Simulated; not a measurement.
# Ag_Al in AlN (F-43m), charge −2, part 2 of 2

Aim: the structure, spin and electronic states of Ag_Al in AlN (F-43m) with charge −2. The model is a cell of 54 host atoms with 1 Al taken out and 1 Ag put in.

Plane-wave PAW DFT, r2SCAN; relaxation and single points of a defect supercell at fixed charge in a uniform background.

So far: Set-up; Relaxation, r2SCAN.

## (3) Single point

Level of this step: plane-wave PAW DFT, r2SCAN; single point of a charged defect supercell on the structure relaxed with r2SCAN; PAW set soft_1.

The relaxed structure is kept and the sampling changed to a 2×2×2 shifted mesh. This run also reports how far each state near the gap is spread.

The sampling is now a 2×2×2 shifted mesh.

qm2.point/input.yaml

```yaml
crystal:
  checkpoint: "../qm2.relax.run"
  host: checkpoint
total_charge: -2
basis:
  ecutwfc: 500
  xc_grid: 2
hamiltonian:
  xc: r2scan
  pseudopotentials: { kind: paw, paw: { folder: soft_1 } }
kpoints:
  mp_grid: { grid: [2, 2, 2], shift: [0.5, 0.5, 0.5] }
scf:
  occupations: { method: fermi_dirac, width: 0.01 }
  max_iter: 80
output:
  forces: true
  eigenvalues: true
  charged_corrections:
    epsilon: 4.64
    static_epsilon: 8.51
    defect_position: [0.333333, 0.666667, 0.666667]
  eigenstates: { localisation: true }
  populations: true
  band_densities: [{ bands: [v1, v1] }, { bands: [c1, c1] }]
  write_density: true
  write_potential: true
  volumetric_format: npy
checkpoint:
  read: "../qm2.relax.run"
  write: "../qm2.point.run"
  compress: false
  write_wavefunctions: false
  write_every: 100000
```

On the command line:

```console
$ dft run input.yaml --threads 4 --pin off --max-ram 7536MiB --backend cpu --events-out ev --progress --plain --runs-dir out
```

Numbers of over 12 decimals in the logs are rounded to 6 here.

The program printed:

```text
[...]
crystal.checkpoint: the structure is that of <dir>, a `relax` run, at its step 6: its result, under r2scan at a charge of -2 e; 54 atoms read, 0 with a starting moment; crystal.structure_sha256 for this input is
[...]
Crystal: 54 atoms, lattice volume = 563.102 Å³
Basis set: ecut = 500 eV, 14331 PW (Γ), exchange–correlation on 144×144×144 points (8 copies of the dense FFT grid, shifted against one another)
Bands: 171, of which v1, the nominal top of the filled ones, is band 117 counted from 1 (116 counted from 0)
Symmetry: 1 space group operations
[...]
k-points: 4 of 8 (time reversal used)
[...]
SCF iter   7: F=-32106.165498 eV  HF=-32106.165499 eV  |F-HF|=4.46e-8  |Δ(HF+E_count)|=   5.02e-9  Δρ=4.04e-6  dr2=7.57e-8  dr2_τ=7.76e-9  ethr=4.27e-11  ⟨swp⟩=15.5  Hψ=4485  notcnv=0
SCF 1 converged in 7 iterations: F = -32106.165498 eV  dr2 = 7.57e-8
[...]
SCF converged after 7 iterations
Free energy (F): -32106.165498 eV
[...]
Internal energy: -32106.165498 eV  (E = F + TS)
E sigma→0 (E₀):  -32106.165498 eV
Fermi energy:    10.146230 eV
[...]
--- Forces (eV/Å), atoms counted from 1 ---
  atom   1  Al     0.04462575     0.04364865     0.04322545
  atom   2  N     -0.04677929    -0.03662338    -0.03671407
  [... 2 atoms left out ...]
  atom   5  Al     0.04466388     0.02321449     0.05996748
  [... 7 atoms left out ...]
  atom  13  Al     0.04637139     0.05762819     0.02248047
  [... 4 atoms left out ...]
  atom  18  N     -0.02836946     0.08441960     0.08126735
  [... 2 atoms left out ...]
  atom  21  Al     0.06207971     0.02314057     0.04474061
  [... 1 atom left out ...]
  atom  23  Al     0.04425773     0.00600182     0.04619654
  [... 6 atoms left out ...]
  atom  30  N      0.08654188    -0.02878191     0.08114990
  [... 3 atoms left out ...]
  atom  34  N      0.08325864     0.08134458    -0.03315131
  atom  35  Ag    -0.07946266    -0.07506872    -0.06593227
  atom  36  N     -0.09923550    -0.10173330    -0.10554406
  [... 14 atoms left out ...]
  atom  51  Al     0.02471016     0.06366504     0.04430998
  [... 3 atoms left out ...]
  max |Σ_I F_I| component: 4.28e-3 eV/Å
--- Charged-cell corrections in eV (Makov–Payne, q = -2.000 e, ε = 4.640 of the electrons, 8.510 with the ions) ---
[...]
E_corr1          = +2.170906  (monopole, q²α_M/2εL)
  F Makov-Payne    = n/a  (the rows are of the electrons' constant alone; dft place-levels tells what screens the charge)
[...]
--- Band table (eV) ---
[...]
[... further k-points left out ...]
--- Löwdin populations: 54 sites ---
  site symbol       q [e]
     0     Al      1.9081
     1      N      6.0588
  [... 2 atoms left out ...]
     4     Al      1.9301
  [... 7 atoms left out ...]
    12     Al      1.9303
  [... 4 atoms left out ...]
    17      N      6.1282
  [... 2 atoms left out ...]
    20     Al      1.9301
  [... 1 atom left out ...]
    22     Al      1.9305
  [... 6 atoms left out ...]
    29      N      6.1282
  [... 3 atoms left out ...]
    33      N      6.1283
    34     Ag     18.1440
    35      N      6.1258
  [... 14 atoms left out ...]
    50     Al      1.9300
  [... 3 atoms left out ...]
  spilling = 0.008272 (of n_electrons = 234.000000)
--- Band densities, each state counted as filled ---
  window                                       electrons  max residual (eV)  cut levels
  bands: [v1, v1]                               2.000000             3.2e-9           1
  bands: [c1, c1]                               2.000000             1.8e-4           0
```

The job ended after 51 s (4 threads of Arm Neoverse V1, shared host; peak memory 2.6 GiB).

The column dr2 measures how far the density is from self-consistency, as an energy; F and HF (Harris–Foulkes) agree once it is small.

Under r2SCAN at a 2×2×2 shifted mesh the largest force component on this structure is 0.11 eV/Å, so it isn't at rest in these settings.

From eigenstates.tsv, first k-point; energies on the run's zero. The participation number counts the atoms that a state is spread over, of 54; bands count from 0.

```tsv
spin	band	energy (eV)	occupation	participation	largest share on	share
both	111	6.785	2.00	33.6	N32	0.04
both	112	7.102	2.00	7.3	Ag35	0.31
both	113	7.103	2.00	7.3	Ag35	0.31
both	114	8.554	2.00	5.0	Ag35	0.31
both	115	8.799	2.00	5.6	Ag35	0.28
both	116	8.799	2.00	5.6	Ag35	0.28
both	117	12.045	0.00	49.0	Al37	0.03
both	118	12.227	0.00	51.5	N48	0.03
both	119	12.227	0.00	47.0	Al15	0.03
both	120	12.228	0.00	46.4	Al27	0.04
both	121	12.922	0.00	44.0	Al19	0.03
```

Under r2SCAN at the first k-point of a 2×2×2 shifted mesh, the highest filled state is spread over 6 of 54 atoms, and the lowest empty one, 3.25 eV above it, is spread over 49 of 54 atoms.

Valence electrons by atom (Löwdin), nearest atoms first, with the excess over far atoms of the same element, which can also hold differences between inequivalent host sites (the log counts sites from 0):

```tsv
atom	distance from the centre (Å)	electrons	excess
Ag35	0.04	18.144	-
N34	2.18	6.128	0.060
N18	2.18	6.128	0.060
N30	2.18	6.128	0.060
N36	2.20	6.126	0.058
Al5	3.08	1.930	0.022
Al21	3.08	1.930	0.022
Al13	3.08	1.930	0.022
```

Smooth density of the highest filled band in the ac plane at fractional y = 0.667, through the centre, with atoms of Al and Ag within 0.45 Å of it.

Ten steps, logarithmic in the rise over the least value, from '0' (0.00 Å⁻³) to '9' (0.41 Å⁻³), each cell a mean:
```
00000000000000000000000000
10111110001100000000000011
21222221001211000000000012
22333343201221100000000012
23554355520122110000010011
02554257751012210000011000
01343178962200110000001000
00232068997531000000000000
00111025898753100000000000
00000001587654210000000000
00000000144443210000000000
00000000123333210000000000
00000001234543210000000000
00000000124553210000000000
00000000011232210000000000
00000000000122210000000000
00000000000112220000000000
00000000000011110010000000
00000000000000000111000000
00000000001100000122100000
00000000000110000012100000
00000000000000000000121100
00000000000000000000122100
00000000000000000000011100
```
Columns run along a (9.3 Å), rows up along c (9.3 Å). Atoms in or near the plane, at fractional coordinates: Al at (0.00, 0.00), Al at (0.00, 0.33), Al at (0.00, 0.67), Al at (0.33, 0.00), Al at (0.33, 0.33), Ag at (0.33, 0.67), Al at (0.67, 0.00), Al at (0.66, 0.33), Al at (0.67, 0.67).

Smooth density of the lowest empty band in the ac plane at fractional y = 0.667, through the centre, with atoms of Al and Ag within 0.45 Å of it.

Ten steps, logarithmic in the rise over the least value, from '0' (0.02 × 1e-2 Å⁻³) to '9' (3.46 × 1e-2 Å⁻³), each cell a mean:
```
02556665312455554214555542
23556666532355666434555543
23455555543234566544455543
13433444334313455544455543
12432223223431345433334443
23431256642343234322223343
13432268985234421123454321
03443258998423442025666641
12555447998633554225677764
43566544677534566434677776
53456654344324566543567776
53345665421123556543356766
43344566543333556544335666
43333455544444455543333455
22333233333323333322343322
02445543002211221013555531
12566666301333343115666664
42566777632445554325677776
53356777753345555424677776
54345677764345555432567776
54334567764234555543356776
43333356654234445444334566
22344333332234432234432333
02455543001345542013444320
```
Columns run along a (9.3 Å), rows up along c (9.3 Å). Atoms in or near the plane, at fractional coordinates: Al at (0.00, 0.00), Al at (0.00, 0.33), Al at (0.00, 0.67), Al at (0.33, 0.00), Al at (0.33, 0.33), Ag at (0.33, 0.67), Al at (0.67, 0.00), Al at (0.66, 0.33), Al at (0.67, 0.67).

Valence density in the ac plane at fractional y = 0.667, through the centre, with atoms of Al and Ag within 0.45 Å of it. It is the smooth field of the valence electrons, not physical close to the nuclei.

Ten steps, logarithmic in the rise over the least value, from '0' (0 e/Å³) to '9' (18 e/Å³), each cell a mean:
```
00011110000111110000111100
11100000011110000111100001
22210000112221000122210001
33321111112332100133321001
33332122222333211134432111
23332246542333210123443211
12222258875222210012333210
00111258997421110001222110
00010136898521000000111100
11100013577521000111100000
22210001234321000122210001
23321000112211000123321001
23443100112322100134432101
13443210123333210123443210
02333210012333210012333210
00122210001233210001222110
00011110000111110000111100
11100000111110001111100000
22210000122210001122210001
23331000123321000133321001
23443110123432101134432101
13443210123443210123443210
02333210012333210012333210
00122210001222210001222110
```
Columns run along a (9.3 Å), rows up along c (9.3 Å). Atoms in or near the plane, at fractional coordinates: Al at (0.00, 0.00), Al at (0.00, 0.33), Al at (0.00, 0.67), Al at (0.33, 0.00), Al at (0.33, 0.33), Ag at (0.33, 0.67), Al at (0.67, 0.00), Al at (0.66, 0.33), Al at (0.67, 0.67).

From the caveats of place-levels on the r2SCAN run of this state at a 2×2×2 shifted mesh, each cut to its opening words:

- charge −2: it parts from the run that its charge is read beside by 2 carriers, of which the mean alone is read, by its potential at epsilon 4.64, taken for that of held [...]
- charge −2: its alignment with the host at atomic sites is doubtful: the mean over the far sites moves by +0.4230 eV from their farther parts to their nearer, more than [...]

## (4) What came out

| Item | Value |
| --- | --- |
| charge | −2 |
| total moment | none, the run has no spin polarisation |
| energy gained in the first finished relaxation of this state as set up | 5.65 eV, from the randomly displaced start |
| largest displacement from the ideal sites | 0.31 Å |
| neighbours of Ag35 | N 2.17, N 2.19, N 2.19, N 2.19, Al 3.06, Al 3.06, Al 3.06, Al 3.08, Al 3.08, Al 3.08, Al 3.08, Al 3.08, Al 3.09 Å |
| correction by place-levels, image charge and alignment (r2SCAN) | 0.39 eV |
| move of Ag35 off its site | 0.04 Å |
| highest filled state at the first k-point | spread over 6 of 54 atoms |
| lowest empty state at the first k-point | 3.25 eV above it, spread over 49 of 54 atoms |

**Reading.** At charge −2 the cell relaxes by 5.65 eV from its start (a figure that depends in part on that start) in its first finished relaxation; after the last one (r2SCAN) atoms stand up to 0.31 Å from the ideal sites; at the first k-point the highest filled state is spread over 6 of 54 atoms and the lowest empty one lies 3.25 eV above it. place-levels (r2SCAN) holds charge −2 at 0 μB, and puts (−1/−2) at 2.45 eV above the valence top, with a gap of 3.92 eV. The energy fell by 5.655 eV from the randomly displaced start; against the sites as typed, N36 ends farthest off, by 0.31 Å, once the mean shift is taken out. Against a neutral run at the same places, place-levels reads the difference in charge as narrow (1.15 Å where it is widest against the cell, wide from 1.31 Å); the carrier so read can be that of either run. What this leaves open: r2SCAN makes the gap too small and tends to spread out bound carriers; spin–orbit coupling, which can matter with heavy atoms, is left out; force components of up to 0.11 eV/Å remain in a run at the final settings.

[Logs are printed without paths, hosts, clocks, repeated set-up lines and the standing remarks that a program may print on its own settings, such as how far it seeks lower states.]

[Hosts, paths, dates, database ids (printed as entryN), source tags and the programs' standing remarks are cut or masked in the printed files.]

[A defect's name tells the site on which it was built; relaxed atoms can leave that site.]

[For some hosts the program warned that the k-mesh of the response run may be too coarse for force constants and the static dielectric constant; such warnings are not shown here.]
